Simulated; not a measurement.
# How many bands does the GW gap of B2O3 (Cmc2_1) need?

How do accuracy and time trade against each other in G0W0 on B2O3 (Cmc2_1)?

Main program and level: unnamed code; G0W0 on LDA, plane waves, PAW; PAW set soft_1.

## (1) The structure

Symmetry: Cmc2_1, No. 36, orthorhombic system. Conventional cell: a = 7.817 Å, b = 4.618 Å, c = 4.133 Å, α = 90.00°, β = 90.00°, γ = 90.00°. Nearest to B lie 4 O at 1.38 to 1.51 Å. O has 2 B at 1.38 Å nearest. O has 3 B at 1.50 to 1.51 Å nearest. Farther neighbours and most contacts between anions are not listed.

As a file:

```cif
data_structure
_symmetry_space_group_name_H-M 'Cmc2_1'
_symmetry_Int_Tables_number 36
_cell_length_a 7.8173
_cell_length_b 4.6184
_cell_length_c 4.1334
_cell_angle_alpha 90.000
_cell_angle_beta 90.000
_cell_angle_gamma 90.000
_cell_volume 149.23
loop_
_atom_site_label
_atom_site_type_symbol
_atom_site_symmetry_multiplicity
_atom_site_Wyckoff_symbol
_atom_site_fract_x
_atom_site_fract_y
_atom_site_fract_z
_atom_site_occupancy
B1 B 8 b 0.16500 0.15944 0.56779 1
O1 O 4 a 0.50000 0.74512 0.50019 1
O2 O 8 b 0.79082 0.86970 0.41841 1
```

The cell and positions are those that the Materials Project relaxed with its own functionals (PBE, PBE+U or r2SCAN), kept fixed.

## (2) 67 empty bands, screening to 54 eV

Now the one-shot GW correction: screening in the RPA, then the self-energy of the levels asked for. This step takes PAW set soft_1 files.

Contents of input.yaml:

```yaml
crystal:
  lattice:
    - [3.9086529575, -2.3092248122, 0.0]
    - [3.9086529575, 2.3092248122, 0.0]
    - [0.0, 0.0, 4.1334285]
  atoms:
    - { symbol: B, position: [0.32444873, 0.00555993, 0.43220547] }
    - { symbol: B, position: [0.67555127, 0.99444007, 0.93220547] }
    - { symbol: B, position: [0.00555993, 0.32444873, 0.93220547] }
    - { symbol: B, position: [0.99444007, 0.67555127, 0.43220547] }
    - { symbol: O, position: [0.24511893, 0.75488107, 0.49981437] }
    - { symbol: O, position: [0.75488107, 0.24511893, 0.99981437] }
    - { symbol: O, position: [0.66052302, 0.92112219, 0.58158635] }
    - { symbol: O, position: [0.33947698, 0.07887781, 0.08158635] }
    - { symbol: O, position: [0.92112219, 0.66052302, 0.08158635] }
    - { symbol: O, position: [0.07887781, 0.33947698, 0.58158635] }
kpoints:
  mp_grid: { grid: [6, 6, 6] }
hamiltonian:
  xc: lda
  pseudopotentials: { kind: paw, paw: { folder: soft_1 }, xc_functional: pbe }
scf:
  occupations: { method: fixed }
gw:
  n_empty_bands: 67
  ecut_chi: 54
  qp_bands: [v3, c3]
  qp_kpoints: band_edges
  screening: { model: contour_deformation }
```

Run with:

```
dft run input.yaml --threads 3 --pin off --max-ram 92160MiB --backend cuda --events-out ev --progress --plain --runs-dir out --devices 1 --max-vram 13GiB
```

Numbers of over 12 decimals in the logs are rounded to 6 here.

The program printed:

```text
GPUs: using 1 of 1 available (devices: 1).
Engine: dft, x86_64-unknown-linux-gnu
Pseudopotentials: kind: paw
Pseudopotential: B, paw, valence charge 3, recommended cutoff 420 eV (normal), soft_1/B.paw
Pseudopotential: O, paw, valence charge 6, recommended cutoff 420 eV (normal), soft_1/O.paw
Functional definition: SPW92
  exchange = slater_x
  correlation = pw_c
device memory: the entry about to start is reckoned to put 1.9 GiB on a device that reports 33.3 GiB free (of which the cap on the GPU budget leaves the run 13.0 GiB)
GPU FFT provider: cuFFT
GPU libraries: cuBLAS 13.8.2, cuFFT 12.4.0, cuSOLVER 12.3.4
Crystal: 10 atoms, lattice volume = 74.616 Å³
Basis set: ecut = 420 eV, 1459 PW (Γ)
Bands: 34, of which v1, the nominal top of the filled ones, is band 24 counted from 1 (23 counted from 0)
Symmetry: 4 space group operations
Space group: Cmc21 (ITA 36), of the structure as read, at distance tolerance 4.2e-5 Å
k-points: 52 of 216 (time reversal used)
Non-local potential: B, projectors of the file, l = 0: 2, l = 1: 2, l = 2: 1
Non-local potential: O, projectors of the file, l = 0: 2, l = 1: 2, l = 2: 1
PAW form: soft (Blöchl's): semilocal exchange-correlation on the pseudo side does not see the compensation charge
PAW frozen core: B, regenerated for the run's functional, and the local potential with it (the file was generated under x = pbe(κ = 0.804, μ = 0.219515), c = pbe(β = 0.066725))
PAW frozen core: O, regenerated for the run's functional, and the local potential with it (the file was generated under x = pbe(κ = 0.804, μ = 0.219515), c = pbe(β = 0.066725))
PAW one-centre angular grid: B, 110 points (default); XC on 64 Gauss nodes
PAW one-centre angular grid: O, 110 points (default); XC on 64 Gauss nodes
Initial density: superposition of atomic densities (chi_scale 0.1, normalization cell, long waves kept (reshape's long-wave potential 0.03 eV rms))
Initial wavefunctions: pseudopotential atomic-orbital guess
GPU buffer pool allocated for 30720 grid points (all kernels)
GPU transforms: local potential and band sums: pruned to the plane-wave sphere, on 32×32×27
Functional: x = slater, c = lda
SCF iter   1: F=—  HF=-3943.493559 eV  |F-HF|=—  |Δ(HF+E_count)|=         —  Δρ=1.30e-1  dr2=9.48e0  ethr=3.10e-3  ⟨swp⟩=5.1  Hψ=6712  notcnv=0  defer=376
preconditioner: auto → Resta (q_TF=auto, 2.535 Å⁻¹)  ε∞=3.2  [insulator: Δε(μ)=9.662 eV  Ē_g=20.026 eV  n_scr=20 (ndim 8)  ℏωp=29.8 eV  f_vac=0.007  ε∞_Penn≈3.2]
SCF iter   2: F=—  HF=-3940.848971 eV  |F-HF|=—  |Δ(HF+E_count)|=    2.64e0  Δρ=4.76e-2  dr2=9.08e-1  ethr=3.10e-3  ⟨swp⟩=2.3  Hψ=3819  notcnv=0  defer=376
SCF iter   3: F=—  HF=-3940.616231 eV  |F-HF|=—  |Δ(HF+E_count)|=   2.33e-1  Δρ=2.04e-2  dr2=2.00e-1  ethr=1.89e-3  ⟨swp⟩=2.0  Hψ=2286  notcnv=0  defer=410
SCF iter   4: F=—  HF=-3940.559469 eV  |F-HF|=—  |Δ(HF+E_count)|=   5.68e-2  Δρ=2.81e-3  dr2=3.02e-3  ethr=4.18e-4  ⟨swp⟩=2.7  Hψ=2869  notcnv=0  defer=413
SCF iter   5: F=—  HF=-3940.559813 eV  |F-HF|=—  |Δ(HF+E_count)|=   3.44e-4  Δρ=1.23e-3  dr2=5.95e-4  ethr=6.29e-6  ⟨swp⟩=2.2  Hψ=3119  notcnv=0  defer=416
SCF iter   6: F=—  HF=-3940.559856 eV  |F-HF|=—  |Δ(HF+E_count)|=   4.29e-5  Δρ=1.77e-4  dr2=2.06e-5  ethr=1.24e-6  ⟨swp⟩=2.1  Hψ=2573  notcnv=0  defer=414
SCF iter   7: F=—  HF=-3940.559864 eV  |F-HF|=—  |Δ(HF+E_count)|=   7.90e-6  Δρ=2.88e-5  dr2=6.65e-7  ethr=4.29e-8  ⟨swp⟩=2.5  Hψ=2845  notcnv=0  defer=258
SCF iter   8: F=-3940.559864 eV  HF=-3940.559864 eV  |F-HF|=1.70e-9  |Δ(HF+E_count)|=   3.36e-7  Δρ=5.52e-6  dr2=2.04e-8  ethr=2.08e-10  ⟨swp⟩=10.6  Hψ=7135  notcnv=0
SCF 1 converged in 8 iterations: F = -3940.559864 eV  dr2 = 2.04e-8
  greatest PAW one-centre occupation: 0.855 electrons in one spin orbital (limit 2), on the O atom at site 5 (counted from 0), in its partial waves of l = 0
device memory: the entry about to start is reckoned to put 2.0 GiB (of the 2.2 GiB reckoned in all, the device holds 0.2 GiB already) on a device that reports 33.1 GiB free (of which the cap on the GPU budget leaves the run 12.8 GiB)
NSCF: frozen V_eff on 52 k-points, pencils in batches of 32, up to order 136
the band table was solved once the SCF had ended and its energy, with any forces and stress, was formed, with the checks that follow a solve (7274 applications of the Hamiltonian). They found nothing against the state; the energy, forces and stress were not computed again (output.eigenvalues in the input reference)
device memory: the entry about to start is reckoned to put 2.4 GiB on a device that reports 33.3 GiB free (of which the cap on the GPU budget leaves the run 13.0 GiB)
NSCF: frozen V_eff on 52 k-points
G₀W₀ screening: q 1/52
[... further progress lines ...]
device memory: the entry about to start is reckoned to put 0.4 GiB on a device that reports 29.7 GiB free (of which the cap on the GPU budget leaves the run 13.0 GiB)
NSCF: frozen V_eff on 1 k-points
device memory: the entry about to start is reckoned to put 0.4 GiB on a device that reports 29.0 GiB free (of which the cap on the GPU budget leaves the run 13.0 GiB)
NSCF: frozen V_eff on 1 k-points
SCF converged after 8 iterations
Free energy (F): -3940.559864 eV
Harris-Foulkes:  -3940.559864 eV  (|F-HF|=1.70e-9)
Internal energy: -3940.559864 eV  (E = F + TS)
E sigma→0 (E₀):  -3940.559864 eV
Fermi energy:    5.576139 eV
--- Per-component energies (eV) ---
  E_band       = -121.886817
  E_kinetic    = 1219.435573
  E_local      = -2405.197335  (includes V_loc(G=0)·N_el)
  E_nonlocal   = 363.162775
  E_hartree    = 841.541277
  E_xc         = -550.738677
  E_vxc        = -694.503096  (∫ρ·V_xc dr)
  E_paw        = -1206.389635  (= ΣΔE_a)
  E_vpaw       = -287.873285  (= ΣTr[D̂ρ^β])
  E_aug_tail   = 0.005058  (compensation charges beyond the density's cutoff)
  E_ewald      = -2203.143767
  E_core_change = 0.764866  (= ΣΔE_core)
  E_smearing   = -0.000000  (= −TS)
  E_closure    = -0.000000  (closes the sum)
  Σ components = -3940.559864   (vs F -3940.559864, Δ=0.00e0)
--- Band table (eV; the first three rows and the last of 52) ---
  k-point 0: bands = [... 20 lower, 4.1366, 4.9244, 5.2559, 5.2843, 13.9641, 14.5255, 15.0457, 15.8887, ... 6 higher]
  k-point 1: bands = [... 20 lower, 4.4982, 4.5963, 5.2742, 5.3707, 14.4204, 14.7654, 15.2256, 15.7335, ... 6 higher]
  k-point 2: bands = [... 20 lower, 4.5565, 4.8273, 5.3336, 5.5375, 14.8512, 14.8831, 15.3682, 15.4247, ... 6 higher]
  k-point 51: bands = [... 20 lower, 4.2808, 4.2808, 5.0317, 5.0317, 14.7992, 14.7992, 15.0182, 15.0182, ... 6 higher]
--- G₀W₀: contour deformation, 5 samples at zero and on the imaginary axis and 2 off it, 216 q-points, 67 empty bands' worth ---
  eigenvalues of the whole cell's RPA ε∞ on this k-mesh (on a slab, of 1 + 4πα/V) = 2.9111, 2.9598, 3.0563; static W/v taken at q = 0 is 0.336087
  bands read: the sum over 91 bands ends inside a degenerate multiplet in 13 slots, whose members it reads at an even weight; the widest, k=3: bands 91 to 92 (counted from 1) at 1/2 each
  gw.qp_kpoints: band_edges: 52 of 52 stored k-points solved, in 1 pass; an edge of the gap read off the rows below is read off those points alone
    ik  band        ε_KS         Σx   Σc(E_QP)       V_xc       Z   E_QP_lin       E_QP  E_QP is
     0    22      4.9244   -26.8572     4.6488   -21.2620  0.8265     3.9724     3.9780  root
     0    23      5.2559   -26.9106     4.8557   -20.9571  0.8237     4.1500     4.1581  root
     0    24      5.2843   -26.9715     4.6537   -21.3423  0.8243     4.3027     4.3089  root
     0    25     13.9641    -8.5874    -4.0008   -14.2730  0.8686    15.6621    15.6490  root
     0    26     14.5255    -7.4730    -4.2263   -14.1705  0.8606    17.0277    16.9967  root
     0    27     15.0457    -7.0227    -4.2969   -13.6961  0.8626    17.4511    17.4222  root
     1    22      4.5963   -26.0074     4.6087   -20.3370  0.8238     3.5269     3.5346  root
     1    23      5.2742   -26.9725     4.6837   -21.2903  0.8240     4.2692     4.2757  root
     1    24      5.3707   -27.1921     4.8908   -21.2165  0.8238     4.2780     4.2858  root
     1    25     14.4204    -8.8079    -3.9784   -14.5490  0.8667    16.1977    16.1830  root
     1    26     14.7654    -7.5401    -4.2604   -14.2680  0.8602    17.2643    17.2329  root
     1    27     15.2256    -7.5678    -4.4170   -14.4430  0.8589    17.7163    17.6839  root
     2    22      4.8273   -26.9500     4.7375   -21.2328  0.8250     3.8413     3.8476  root
     2    23      5.3336   -27.1559     4.8024   -21.3008  0.8235     4.2736     4.2809  root
     2    24      5.5375   -27.4962     4.8913   -21.5680  0.8243     4.4937     4.5007  root
     2    25     14.8512    -8.9224    -4.5330   -15.9602  0.8559    17.3897    17.3560  root
     2    26     14.8831    -8.7433    -4.5473   -15.7893  0.8555    17.4157    17.3818  root
     2    27     15.3682    -7.7810    -4.3696   -14.6239  0.8588    17.8744    17.8415  root
     3    22      4.7384   -26.5527     4.6843   -20.8543  0.8243     3.7174     3.7243  root
     3    23      5.5294   -27.5223     4.8738   -21.6221  0.8242     4.4961     4.5029  root
     3    24      5.5294   -27.5223     4.8738   -21.6221  0.8242     4.4961     4.5029  root
     3    25     14.4113    -8.8095    -4.4809   -15.7070  0.8579    16.8581    16.8278  root
     3    26     14.4113    -8.8095    -4.4809   -15.7070  0.8579    16.8581    16.8278  root
     3    27     16.0393    -9.4591    -4.5466   -16.4820  0.8528    18.5508    18.5155  root
[...]
50    26     14.7836    -8.7686    -4.4398   -15.8015  0.8571    17.4121    17.3767  root
    50    27     15.3018    -8.9301    -4.3873   -15.7852  0.8565    17.8023    17.7696  root
    51    22      4.2808   -27.2825     5.0033   -21.2106  0.8247     3.2049     3.2122  root
    51    23      5.0317   -26.7264     4.7830   -20.8554  0.8219     3.9355     3.9436  root
    51    24      5.0317   -26.7264     4.7830   -20.8554  0.8219     3.9355     3.9436  root
    51    25     14.7992    -8.7629    -4.3728   -15.7171  0.8578    17.4153    17.3806  root
    51    26     14.7992    -8.7629    -4.3728   -15.7171  0.8578    17.4153    17.3806  root
    51    27     15.0182    -9.2997    -4.3594   -16.1318  0.8557    17.5233    17.4909  root
```

Run time: 75 s. Hardware: 1 × NVIDIA H100 80GB HBM3 (shared by 6 runs) with 3 threads of AMD EPYC 7R13 (Zen 3), shared host; peak memory 1.2 GiB; 2.2 min of CPU time.

This step gave:

```yaml
bands_summed: 91
rpa_eps_infinity_on_this_mesh_eigenvalues: 2.911, 2.960, 3.056
plane_waves_in_the_screening_matrix: 71
q_points_in_the_mesh: 216
g0w0_gap_on_the_mesh: 11.08 eV
k_of_the_valence_top: 0.1667, -0.1667, 0.3333
k_of_the_conduction_bottom: 0, 0, 0
starting_gap_on_the_mesh: 8.388 eV
z_at_the_valence_top: 0.8242
z_at_the_conduction_bottom: 0.8686
least_direct_g0w0_gap_on_the_computed_points: 11.34 eV
```

The gap on the mesh goes from 8.39 eV to 11.08 eV, a correction of +2.69 eV. Between the two edge states, bare exchange in place of the xc potential would open the gap by 11.53 eV, and correlation takes back 8.84 eV.

## (3) 190 empty bands, screening to 108 eV

Another rung: the empty bands reach about as high as the screening cutoff, so the two stay in balance.

input.yaml, as its differences from that of step 2:

```diff
@@ -24,4 +24,4 @@
 gw:
-  n_empty_bands: 67
-  ecut_chi: 54
+  n_empty_bands: 190
+  ecut_chi: 108
   qp_bands: [v3, c3]
```

The program printed:

```text
GPUs: using 1 of 1 available (devices: 1).
[...]
GPU FFT provider: cuFFT
GPU libraries: cuBLAS 13.8.2, cuFFT 12.4.0, cuSOLVER 12.3.4
Crystal: 10 atoms, lattice volume = 74.616 Å³
Basis set: ecut = 420 eV, 1459 PW (Γ)
Bands: 34, of which v1, the nominal top of the filled ones, is band 24 counted from 1 (23 counted from 0)
Symmetry: 4 space group operations
[...]
k-points: 52 of 216 (time reversal used)
[...]
GPU buffer pool allocated for 30720 grid points (all kernels)
[...]
SCF iter   1: F=—  HF=-3943.493559 eV  |F-HF|=—  |Δ(HF+E_count)|=         —  Δρ=1.30e-1  dr2=9.48e0  ethr=3.10e-3  ⟨swp⟩=5.1  Hψ=6712  notcnv=0  defer=376
[...]
SCF iter   8: F=-3940.559864 eV  HF=-3940.559864 eV  |F-HF|=1.70e-9  |Δ(HF+E_count)|=   3.36e-7  Δρ=5.52e-6  dr2=2.04e-8  ethr=2.08e-10  ⟨swp⟩=10.6  Hψ=7135  notcnv=0
SCF 1 converged in 8 iterations: F = -3940.559864 eV  dr2 = 2.04e-8
[...]
NSCF: frozen V_eff on 52 k-points, pencils in batches of 32, up to order 136
[...]
NSCF: frozen V_eff on 52 k-points
G₀W₀ screening: q 1/52
[... further progress lines ...]
[...]
SCF converged after 8 iterations
Free energy (F): -3940.559864 eV
[...]
Internal energy: -3940.559864 eV  (E = F + TS)
E sigma→0 (E₀):  -3940.559864 eV
Fermi energy:    5.576139 eV
[...]
--- Band table (eV; the first three rows and the last of 52) ---
  k-point 0: bands = [... 20 lower, 4.1366, 4.9244, 5.2559, 5.2843, 13.9641, 14.5255, 15.0457, 15.8887, ... 6 higher]
  k-point 1: bands = [... 20 lower, 4.4982, 4.5963, 5.2742, 5.3707, 14.4204, 14.7654, 15.2256, 15.7335, ... 6 higher]
  k-point 2: bands = [... 20 lower, 4.5565, 4.8273, 5.3336, 5.5375, 14.8512, 14.8831, 15.3682, 15.4247, ... 6 higher]
  k-point 51: bands = [... 20 lower, 4.2808, 4.2808, 5.0317, 5.0317, 14.7992, 14.7992, 15.0182, 15.0182, ... 6 higher]
[...]
0    22      4.9244   -26.8572     4.4253   -21.2620  0.8170     3.7461     3.7546  root
     0    23      5.2559   -26.9106     4.6590   -20.9571  0.8144     3.9504     3.9614  root
     0    24      5.2843   -26.9715     4.4284   -21.3423  0.8146     4.0743     4.0836  root
     0    25     13.9641    -8.5874    -4.1989   -14.2730  0.8632    15.4606    15.4508  root
     0    26     14.5255    -7.4730    -4.6663   -14.1705  0.8548    16.5771    16.5568  root
     0    27     15.0457    -7.0227    -4.7362   -13.6961  0.8572    17.0015    16.9828  root
     1    22      4.5963   -26.0074     4.3923   -20.3370  0.8151     3.3072     3.3182  root
     1    23      5.2742   -26.9725     4.4626   -21.2903  0.8143     4.0449     4.0546  root
[...]
51    24      5.0317   -26.7264     4.5835   -20.8554  0.8127     3.7329     3.7441  root
    51    25     14.7992    -8.7629    -4.8356   -15.7171  0.8511    16.9404    16.9178  root
    51    26     14.7992    -8.7629    -4.8356   -15.7171  0.8511    16.9404    16.9178  root
    51    27     15.0182    -9.2997    -4.7885   -16.1318  0.8487    17.0832    17.0618  root
```

Wall time 91 s (1 × NVIDIA H100 80GB HBM3 (shared by 6 runs) with 3 threads); peak memory 1.7 GiB; 2.7 min of CPU time.

Numbers from this step:

* bands summed: 214
* RPA ε∞ on this mesh (eigenvalues): 2.910, 2.954, 3.056
* plane waves in the screening matrix: 191
* q-points in the mesh: 216
* G0W0 gap on the mesh: 11.09 eV
* k of the valence top: 0.1667, -0.1667, 0.3333
* k of the conduction bottom: 0, 0, 0
* starting gap on the mesh: 8.388 eV
* Z at the valence top: 0.8142
* Z at the conduction bottom: 0.8632
* least direct G0W0 gap on the computed points: 11.37 eV

Against the run with 6×6×6 mesh, 67 empty bands, screening to 54 eV, PAW set soft_1 files, the gap moves by +0.006 eV.

## (4) 409 empty bands, screening to 180 eV

input.yaml, as its differences from that of step 3:

```diff
@@ -24,4 +24,4 @@
 gw:
-  n_empty_bands: 190
-  ecut_chi: 108
+  n_empty_bands: 409
+  ecut_chi: 180.0
   qp_bands: [v3, c3]
```

The program printed:

```text
GPUs: using 1 of 1 available (devices: 1).
[...]
GPU FFT provider: cuFFT
GPU libraries: cuBLAS 13.8.2, cuFFT 12.4.0, cuSOLVER 12.3.4
Crystal: 10 atoms, lattice volume = 74.616 Å³
Basis set: ecut = 420 eV, 1459 PW (Γ)
Bands: 34, of which v1, the nominal top of the filled ones, is band 24 counted from 1 (23 counted from 0)
Symmetry: 4 space group operations
[...]
k-points: 52 of 216 (time reversal used)
[...]
1    23      5.2742   -26.9725     4.1759   -21.2903  0.8105     3.7529     3.7680  root
[...]
51    24      5.0317   -26.7264     4.3145   -20.8554  0.8089     3.4584     3.4751  root
    51    25     14.7992    -8.7629    -5.0351   -15.7171  0.8491    16.7365    16.7183  root
    51    26     14.7992    -8.7629    -5.0351   -15.7171  0.8491    16.7365    16.7183  root
    51    27     15.0182    -9.2997    -4.9850   -16.1318  0.8466    16.8824    16.8653  root
[key lines of the parts left out:]
SCF converged after 8 iterations
Free energy (F): -3940.559864 eV
Fermi energy:    5.576139 eV
```

Elapsed: 4.9 min, on 1 × NVIDIA H100 80GB HBM3 (shared by 6 runs) with 3 threads; peak memory 3.1 GiB; 9 min of CPU time.

This step gave:

```
bands summed                                 : 433
RPA ε∞ on this mesh (eigenvalues)            : 2.867, 2.912, 3.018
plane waves in the screening matrix          : 405
G0W0 gap on the mesh                         : 11.27 eV
k of the valence top                         : 0.1667, -0.1667, 0.3333
k of the conduction bottom                   : 0, 0, 0
starting gap on the mesh                     : 8.388 eV
least direct G0W0 gap on the computed points : 11.55 eV
```

Against the run with 6×6×6 mesh, 190 empty bands, screening to 108 eV, PAW set soft_1 files, the gap moves by +0.19 eV.

(Part 1 of 2 ends here.)

[Paths, hosts, dates, memory and timing lines, banners, echoed tables and standing remarks are left out of the program output.]

[Logs are printed without paths, hosts, clocks, repeated set-up lines and the standing remarks that a program may print on its own settings, such as how far it seeks lower states.]

[Runs of the session that timed out or met a known fault of the program may be left out.]

[Cells called generated may have been cut or substituted from an entry of the Crystallography Open Database or the Materials Project.]

[Hosts, paths, dates, database ids (printed as entryN), source tags and the programs' standing remarks are cut or masked in the printed files.]
